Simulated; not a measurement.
# How SrCu2As2 (I4/mmm) expands on warming, part 2 of 3

Wanted: α(T), C_P(T) and B(T) of SrCu2As2 in the quasi-harmonic approximation. The starting cell is a computed one from a database.

Experimental results on record:
- heat capacity C_P per formula unit 123.5 J/mol/K near room temperature (given in “Crystal Growth and Physical Properties of SrCu2As2, SrCu2Sb2 and BaCu2Sb2”, 2011, arxiv:1112.2722)

DFT LDA, scalar-relativistic, plane waves, PAW; PAW set soft_1.

So far. Step 2 (Probe on a coarse mesh): The start is under -5.0 GPa at this level and looks like a metal on this mesh.

### 3. Relaxation

Phonons are second derivatives about a minimum, so cell and atoms are relaxed first, inside the symmetry of the start.

input.yaml reads:

```yaml
crystal:
  lattice:
    - [-2.0927710512, 2.0927710512, 5.4109301917]
    - [2.0927710512, -2.0927710512, 5.4109301917]
    - [2.0927710512, 2.0927710512, -5.4109301917]
  atoms:
    - { symbol: Sr, position: [0.0, 0.0, 0.0] }
    - { symbol: Cu, position: [0.25, 0.75, 0.5] }
    - { symbol: Cu, position: [0.75, 0.25, 0.5] }
    - { symbol: As, position: [0.62973143, 0.62973143, 0.0] }
    - { symbol: As, position: [0.37026857, 0.37026857, 0.0] }
kpoints:
  mp_grid: { grid: [12, 12, 12] }
hamiltonian:
  xc: lda
  pseudopotentials: { kind: paw, paw: { folder: soft_1 }, xc_functional: pbe }
scf:
  occupations: { method: gaussian, width: 0.1 }
  lower_state_search: "off"
output:
  forces: true
  stress: true
  eigenvalues: true
  write_density: true
  write_potential: true
  elf: true
  volumetric_format: npy
relax:
  adjacent_minimum: "off"
  f_tol: 0.005
  max_steps: 80
  cell: { stress_tol: 0.05 }
```

Started as:

```
$ dft run input.yaml --threads 4 --pin off --max-ram 16384MiB --backend cpu --events-out ev --progress --plain --runs-dir out
```

Numbers of over 12 decimals in the logs are rounded to 6 here.

The log of the run:

```text
[...]
Crystal: 5 atoms, lattice volume = 94.793 Å³
Basis set: ecut = 420 eV, 1831 PW (Γ)
Bands: 47, of which v1, the nominal top of the filled ones, is band 39 counted from 1 (38 counted from 0)
Symmetry: 16 space group operations
[...]
k-points: 163 of 1728
[...]
SCF iter   1: F=—  HF=-26111.060433 eV  |F-HF|=—  |Δ(HF+E_count)|=         —  Δρ=2.51e-1  dr2=5.17e1  ethr=3.10e-3  ⟨swp⟩=8.2  Hψ=35279  notcnv=0  defer=2
[...]
SCF iter  12: F=-26105.803549 eV  HF=-26105.803549 eV  |F-HF|=1.35e-8  |Δ(HF+E_count)|=   1.62e-8  Δρ=2.92e-6  dr2=9.16e-9  ethr=3.69e-11  ⟨swp⟩=8.7  Hψ=50056  notcnv=0
SCF 1 converged in 12 iterations: F = -26105.803549 eV  dr2 = 9.16e-9
[...]
relax step   1: F+E_penalty+E_count = -26105.80354854 eV  Δ(F+E_penalty+E_count) = +0.000e0 eV  max|allowed force component| = 1.966e-1 eV/Å  Δτ_max = 0.0000 Å  P = -5.015 GPa  Ω = 94.793 Å³  (12 SCF iters, dr2 threshold 1.00e-7 eV, accepted)
Crystal: 5 atoms, lattice volume = 88.758 Å³
Basis set: ecut = 420 eV, 1717 PW (Γ)
[...]
iter 1 solved again at ethr=3.93e-4 eV; its pass at ethr=3.10e-3 eV (dr2=3.06e-1 eV) is discarded
[...]
SCF iter   9: F=-26105.894126 eV  HF=-26105.894126 eV  |F-HF|=7.04e-9  |Δ(HF+E_count)|=   3.59e-7  Δρ=4.91e-6  dr2=2.22e-8  ethr=5.39e-10  ⟨swp⟩=10.3  Hψ=57828  notcnv=0
SCF 2 converged in 9 iterations: F = -26105.894126 eV  dr2 = 2.22e-8
relax step   2: F+E_penalty+E_count = -26105.89412572 eV  Δ(F+E_penalty+E_count) = -9.058e-2 eV  max|allowed force component| = 2.924e-1 eV/Å  Δτ_max = 0.0364 Å  P = -0.259 GPa  Ω = 88.758 Å³  energy of the carried Pulay correction = +1.676e-3 eV  (9 SCF iters, dr2 threshold 5.00e-7 eV, accepted)
Crystal: 5 atoms, lattice volume = 88.985 Å³
[...]
SCF iter   7: F=-26105.901836 eV  HF=-26105.901836 eV  |F-HF|=5.97e-8  |Δ(HF+E_count)|=   1.19e-7  Δρ=6.85e-6  dr2=4.72e-8  ethr=5.16e-10  ⟨swp⟩=10.9  Hψ=59711  notcnv=0
SCF 3 converged in 7 iterations: F = -26105.901836 eV  dr2 = 4.72e-8
  Residual-converged pass: ⟨swp⟩=1.0  Hψ=8326  notcnv=0  max |occ|·‖R‖ = 7.1e-9 eV (tolerance 1.0e-8 eV)  dr2=4.72e-8  dr2_onsite=4.24e-8  max |Δocc| = 1.4e-10
relax step   3: F+E_penalty+E_count = -26105.90183558 eV  Δ(F+E_penalty+E_count) = -7.710e-3 eV  max|allowed force component| = 8.865e-2 eV/Å  Δτ_max = 0.0218 Å  P = -0.200 GPa  Ω = 88.985 Å³  energy of the carried Pulay correction = +1.611e-3 eV  (7 SCF iters, dr2 threshold 5.00e-7 eV, accepted)
[...]
relax step   4: F+E_penalty+E_count = -26105.90287278 eV  Δ(F+E_penalty+E_count) = -1.037e-3 eV  max|allowed force component| = 2.161e-3 eV/Å  Δτ_max = 0.0088 Å  P = +0.041 GPa  Ω = 88.892 Å³  energy of the carried Pulay correction = +1.638e-3 eV  (6 SCF iters, dr2 threshold 4.91e-7 eV, accepted)
[...]
relax step   5: F+E_penalty+E_count = -26105.90296830 eV  Δ(F+E_penalty+E_count) = -9.552e-5 eV  max|allowed force component| = 5.007e-3 eV/Å  Δτ_max = 0.0011 Å  P = +0.018 GPa  Ω = 88.941 Å³  energy of the carried Pulay correction = +1.624e-3 eV  (6 SCF iters, dr2 threshold 5.82e-8 eV, accepted)
[...]
relax step   6: F+E_penalty+E_count = -26105.90303369 eV  Δ(F+E_penalty+E_count) = -6.538e-5 eV  max|allowed force component| = 2.533e-4 eV/Å  Δτ_max = 0.0002 Å  P = +0.000 GPa  Ω = 88.974 Å³  energy of the carried Pulay correction = +1.614e-3 eV  (6 SCF iters, dr2 threshold 2.11e-8 eV, accepted)
[...]
SCF iter   1: F=—  HF=-26105.901409 eV  |F-HF|=—  |Δ(HF+E_count)|=         —  Δρ=7.10e-5  dr2=7.11e-7  ethr=6.80e-6  ⟨swp⟩=3.0  Hψ=50359  notcnv=0
eigensolver tolerance schedule: the retry pair's looser diagonalisation over-reported the residual by 7457.70 of it (diagonalisation noise at an unbounded share of the residual, at the tolerance the schedule requests for it); recorded, not acted on — ethr = c·dr2/N_el stays at c = 1.0e-1
[...]
SCF iter   2: F=—  HF=-26105.901494 eV  |F-HF|=—  |Δ(HF+E_count)|=   8.46e-5  Δρ=7.13e-5  dr2=2.92e-6  ethr=9.11e-10  ⟨swp⟩=3.7  Hψ=20698  notcnv=0
[...]
SCF iter   8: F=-26105.901494 eV  HF=-26105.901494 eV  |F-HF|=2.18e-11  |Δ(HF+E_count)|=  9.09e-11  Δρ=9.04e-8  dr2=1.92e-11  ethr=1.00e-12  ⟨swp⟩=6.0  Hψ=40461  notcnv=0
SCF 7 converged in 8 iterations: F = -26105.901494 eV  dr2 = 1.92e-11
relax step   7: F+E_penalty+E_count = -26105.90149359 eV  Δ(F+E_penalty+E_count) = +1.540e-3 eV  max|allowed force component| = 4.085e-4 eV/Å  Δτ_max = 0.0000 Å  P = -0.004 GPa  Ω = 88.974 Å³  stress off target by 8.87e-3 GPa  SCF on the basis re-selected at this cell (its energy is not comparable with the rows above)  (8 SCF iters)
basis re-selected at this cell: Δ(F+E_penalty+E_count) = +1.540e-3 eV, ΔP = -0.004 GPa vs the last step (what re-selecting the basis moved, of the pressure what is left beyond the Pulay correction that the steps carried, after the strain that the cell walked since its last selection, with what the two solves' SCF thresholds leave and, on support functions, any second-order correction that the steps lacked; it is no m [...]
SCF converged after 8 iterations
Free energy (F): -26105.901494 eV
[...]
Internal energy: -26105.891163 eV  (E = F + TS)
E sigma→0 (E₀):  -26105.896328 eV
Entropy (-TS):   -0.010330 eV (-2.066 meV/atom)
Fermi energy:    12.674957 eV
[...]
--- Forces (eV/Å), atoms counted from 1 ---
  atom   1  Sr     0.00000000     0.00000000     0.00000000
  atom   2  Cu    -0.00000000     0.00000000    -0.00000000
  atom   3  Cu     0.00000000     0.00000000     0.00000000
  atom   4  As     0.00000000    -0.00000000    -0.00040853
  atom   5  As    -0.00000000    -0.00000000     0.00040853
  max |Σ_I F_I| component: 1.15e-17 eV/Å
--- Stress (GPa, compression-positive) ---
       -0.008870      -0.000000      -0.000000
       -0.000000      -0.008870       0.000000
       -0.000000       0.000000       0.004942
  P = ⅓ Tr σ = -0.0043 GPa (-0.043 kbar)
--- Band table (eV; the first three rows and the last of 163) ---
  k-point 0: bands = [... 35 lower, 10.3482, 10.3482, 12.7414, 12.7414, 13.0083, 14.7676, 14.8747, 15.0673, ... 4 higher]
  k-point 1: bands = [... 35 lower, 10.2928, 10.4263, 12.0738, 12.2313, 13.8870, 15.0249, 15.3084, 15.3789, ... 4 higher]
  k-point 2: bands = [... 35 lower, 10.1216, 10.4512, 11.4715, 11.5845, 15.0083, 15.0828, 15.7639, 16.5440, ... 4 higher]
  k-point 162: bands = [... 35 lower, 10.3845, 11.4470, 11.7662, 12.8473, 13.5982, 13.5982, 14.0289, 17.0547, ... 4 higher]
--- Relaxed structure (6 steps of the walk, 6 accepted, 1 SCFs on fresh bases) ---
  F+E_penalty+E_count = -26105.90149359 eV   max|allowed force component| = 4.085e-4 eV/Å   (the final SCF, on the basis selected at the relaxed cell)
  cell:  # Å, volume = 88.9741 Å³
    - [-2.040264, 2.040264, 5.343561]
    - [2.040264, -2.040264, 5.343561]
    - [2.040264, 2.040264, -5.343561]
  atoms:
    - { symbol: Sr, position: [-3.1658871429440786e-19, -3.1658871429440776e-19, 0] }
    - { symbol: Cu, position: [0.250000, 0.750000, 0.500000] }
    - { symbol: Cu, position: [0.750000, 0.250000, 0.500000] }
    - { symbol: As, position: [0.629278, 0.629278, 0] }
    - { symbol: As, position: [0.370722, 0.370722, 0] }
```

Wall time 1.9 min (4 threads of Arm Neoverse V1, shared host); peak memory 0.84 GiB; 7.7 min of CPU time.

Step by step:

```
step  energy less that of the first step (eV)  largest force component (eV/Å)  pressure (GPa)  volume (Å³)
   1                                   0.0000                          0.1966           -5.01        94.79
   2                                  -0.0906                          0.2924           -0.26        88.76
   3                                  -0.0983                          0.0887           -0.20        88.99
   4                                  -0.0993                          0.0022            0.04        88.89
   5                                  -0.0994                          0.0050            0.02        88.94
   6                                  -0.0995                          0.0003            0.00        88.97
  7*                                  -0.0979                          0.0004            0.00        88.97
```

Relaxation steps marked * repeat the geometry before them on a plane-wave basis chosen anew for their cell, so energy and pressure can jump there.

Forces are held to the 16 operations that the run works with; a distortion that breaks them can't arise in this run.

```csv
"conventional cell, symmetrised",before,after,change
a (Å),4.186,4.081,-2.5 %
b (Å),4.186,4.081,-2.5 %
c (Å),10.822,10.687,-1.2 %
volume (Å³/atom),18.96,17.79,-6.1 %
```

The relaxed structure:

```xyz
5
Lattice="-2.0403 2.0403 5.3436 2.0403 -2.0403 5.3436 2.0403 2.0403 -5.3436" Properties=species:S:1:pos:R:3 pbc="T T T"
Sr    0.0000    0.0000    0.0000
Cu    2.0403    0.0000    2.6718
Cu    0.0000    2.0403    2.6718
As    0.0000    0.0000    6.7252
As    0.0000    0.0000    3.9619
```

Numbers from this step:

```
pressure        : -0.004266 GPa
volume per atom : 17.79 Å³/atom
```

Electrostatic potential energy in the ac plane of the conventional cell at fractional y = 0.000, with atoms of Sr and Cu and As within 0.2 Å of it. With pseudopotentials it is smooth inside the atoms' cores, unlike the true potential.

Values in eV, 24 rows by 14 columns, each cell a mean:
```
-68 -65 -32  -1   8  12  14  14  13  11   5 -11 -52 -68
-29 -18  -2   6  11  14  15  15  14  13   9   3  -8 -25
  6   7  10  12  13  14  15  15  14  14  13  11   9   7
 13  13  14  14  13  11   8   7   9  12  14  14  14  13
 15  15  15  13   6 -11 -27 -31 -21  -2  10  14  15  15
 14  14  13  10  -7 -36 -59 -64 -50 -23   4  12  14  14
  1   4   8   9  -3 -29 -50 -56 -42 -17   5  10   6   2
  6  -1  -4   5   8   0 -11 -14  -7   4   8   0  -4   3
 15  14  -1   0  11  13  12  12  13  12   7  -4   6  15
 13   7  -4   3  12  14  15  15  15  14   9  -2   0  11
 -3  -2   4  11  14  15  15  15  15  14  13   8   0  -3
 10  11  13  14  15  15  14  14  14  15  14  14  12  10
  5   7  11  13  14  15  14  14  14  15  14  12   9   6
  1  -3  -1   8  13  15  15  15  15  14  12   4  -3  -1
 15  12  -2   1  11  14  15  15  14  13   8  -4   5  15
 15  10  -3   1  10  10   8   7   9  11   7  -4   3  14
 -2  -3   0   7   4 -11 -27 -31 -21  -3   7   4  -3  -3
  8   9  11   9  -7 -36 -59 -64 -50 -23   3  11  11   8
 15  15  14  11  -3 -29 -50 -56 -42 -17   6  13  14  15
 15  15  15  13  10   0 -11 -14  -7   5  12  14  15  15
 12  12  13  14  14  13  12  12  13  13  14  13  13  12
  0   3   7  10  13  14  15  15  15  14  12   9   5   1
-52 -40 -11   4  10  13  14  15  14  12   7  -1 -24 -48
-68 -68 -42  -3   7  12  14  14  13  10   4 -17 -61 -68
```
Columns run along a (4.1 Å; values clipped at the 3rd and 97th percentile), rows up along c (10.7 Å), edges of the conventional cell, whose origin can differ from the input's. Atoms in or near the plane, at fractional coordinates: Sr at (0.00, 0.00), Cu at (0.50, 0.25), Cu at (0.50, 0.75), As at (0.00, 0.63), As at (0.00, 0.37).

Valence density in the ac plane of the conventional cell at fractional y = 0.000, with atoms of Sr and Cu and As within 0.2 Å of it. It is the smooth field of the valence electrons, not physical close to the nuclei.

Values in e/Å³, 24 rows by 14 columns, each cell a mean:
```
 2  2  2  1  0  0  0  0  0  0  0  1  2  2
 2  1  1  0  0  0  0  0  0  0  0  0  1  1
 0  0  0  0  0  0  0  0  0  0  0  0  0  0
 0  0  0  0  0  0  0  0  0  0  0  0  0  0
 0  0  0  0  0  1  5  6  3  1  0  0  0  0
 0  0  0  0  1  7 34 52 18  3  1  0  0  0
 0  0  0  0  1  4 20 30 11  2  1  0  0  0
 6  3  1  0  0  1  2  2  1  1  0  1  1  4
34 13  2  1  0  0  0  0  0  0  0  1  5 24
16  6  1  0  0  0  0  0  0  0  0  1  3 11
 1  1  0  0  0  0  0  0  0  0  0  0  1  1
 0  0  0  0  0  0  0  0  0  0  0  0  0  0
 0  0  0  0  0  0  0  0  0  0  0  0  0  0
 3  2  1  0  0  0  0  0  0  0  0  0  1  2
29 11  2  1  0  0  0  0  0  0  0  1  4 20
23  9  2  1  0  0  0  0  0  0  0  1  4 16
 2  1  1  0  1  2  5  6  3  1  0  0  1  1
 0  0  0  0  1  7 34 52 18  3  1  0  0  0
 0  0  0  0  1  4 20 30 11  2  0  0  0  0
 0  0  0  0  0  1  2  2  1  0  0  0  0  0
 0  0  0  0  0  0  0  0  0  0  0  0  0  0
 1  0  0  0  0  0  0  0  0  0  0  0  0  1
 2  2  1  0  0  0  0  0  0  0  0  1  1  2
 2  3  2  1  0  0  0  0  0  0  0  1  2  2
```
Columns run along a (4.1 Å), rows up along c (10.7 Å), edges of the conventional cell, whose origin can differ from the input's. Atoms in or near the plane, at fractional coordinates: Sr at (0.00, 0.00), Cu at (0.50, 0.25), Cu at (0.50, 0.75), As at (0.00, 0.63), As at (0.00, 0.37).

ELF in the ac plane of the conventional cell at fractional y = 0.000, with atoms of Sr and Cu and As within 0.2 Å of it. It is the smooth field of the valence electrons, not physical close to the nuclei.

Ten even steps from '_' (0.04) to '@' (0.82), each cell a mean:
```
==##@@##::__________==@@@@**
@@@@##--____....____..++%%@@
==--..__....::::::..____::--
______..::::......::....____
..............::......::....
------::....++##--....::----
++++++--....--++::..::==++++
--++****--........::==****--
__::**##**--::::::==####==..
::==##%%##==::::--**####++::
****##**++--....::==**####**
++++++==::..______..--==++++
****++++--..____..::==++****
++**####**--::..::++####**++
..::**%%##==::::--**####==..
..--**##++::....::--**##++..
==++**++::....::....--****++
++++==::....++##--....--==++
::::::......--++::....::::::
____......................__
______....::::::::::..______
##++--____..::::..____..==**
%%@@@@++____________::##@@@@
..**@@%%::__________++@@@@==
```
Columns run along a (4.1 Å), rows up along c (10.7 Å), edges of the conventional cell, whose origin can differ from the input's. Atoms in or near the plane, at fractional coordinates: Sr at (0.00, 0.00), Cu at (0.50, 0.25), Cu at (0.50, 0.75), As at (0.00, 0.63), As at (0.00, 0.37).

The relaxation ends with a largest force component of 4.1e-4 eV/Å and a pressure of 0.00 GPa.

### 4. Tight relaxation

The thresholds are tightened for a last relaxation ahead of the phonons, and where mesh or smearing change with them the cell follows.

input.yaml reads:

```yaml
crystal:
  lattice:
    - [-2.040263791, 2.040263791, 5.3435614949]
    - [2.040263791, -2.040263791, 5.3435614949]
    - [2.040263791, 2.040263791, -5.3435614949]
  atoms:
    - { symbol: Sr, position: [0.0, 0.0, 0.0] }
    - { symbol: Cu, position: [0.25, 0.75, 0.5] }
    - { symbol: Cu, position: [0.75, 0.25, 0.5] }
    - { symbol: As, position: [0.6292783243, 0.6292783243, 0.0] }
    - { symbol: As, position: [0.3707216757, 0.3707216757, 0.0] }
kpoints:
  mp_grid: { grid: [12, 12, 12] }
hamiltonian:
  xc: lda
  pseudopotentials: { kind: paw, paw: { folder: soft_1 }, xc_functional: pbe }
scf:
  occupations: { method: methfessel_paxton, width: 0.2 }
  lower_state_search: "off"
output:
  forces: true
  stress: true
  eigenvalues: true
relax:
  adjacent_minimum: "off"
  f_tol: 0.001
  max_steps: 60
  cell: { stress_tol: 0.01 }
```

The log of the run:

```text
[...]
Crystal: 5 atoms, lattice volume = 88.974 Å³
Basis set: ecut = 420 eV, 1717 PW (Γ), FFT grids on a1+a3, a2+a3, a3
Bands: 47, of which v1, the nominal top of the filled ones, is band 39 counted from 1 (38 counted from 0)
Symmetry: 16 space group operations
[...]
k-points: 163 of 1728
[...]
cell:  # Å, volume = 88.9628 Å³
    - [-2.040206, 2.040206, 5.343188]
    - [2.040206, -2.040206, 5.343188]
    - [2.040206, 2.040206, -5.343188]
  atoms:
    - { symbol: Sr, position: [0, 0, 0] }
    - { symbol: Cu, position: [0.25, 0.75, 0.5] }
    - { symbol: Cu, position: [0.75, 0.25, 0.5] }
    - { symbol: As, position: [0.629261, 0.629261, 0] }
    - { symbol: As, position: [0.370739, 0.370739, 0] }
[key lines of the parts left out:]
SCF converged after 10 iterations
Free energy (F): -26105.897033 eV
Fermi energy:    12.676830 eV
P = ⅓ Tr σ = 0.0024 GPa (0.024 kbar)
```

Wall time 45 s (4 threads); peak memory 0.78 GiB.

Little changed from the start: no atom moved by 0.005 Å and no cell edge by 0.1 %.

Numbers from this step:

| Quantity | Value |
| --- | --- |
| pressure | 0.002386 GPa |

The residual pressure is 0.0024 GPa, small enough for phonons.

(Continued in part 3 of 3.)

[Logs are printed without paths, hosts, clocks, repeated set-up lines and the standing remarks that a program may print on its own settings, such as how far it seeks lower states.]

[Hosts, paths, dates, database ids (printed as entryN), source tags and the programs' standing remarks are cut or masked in the printed files.]

[A step with changed settings may run another functional than the one named; its input shows which.]
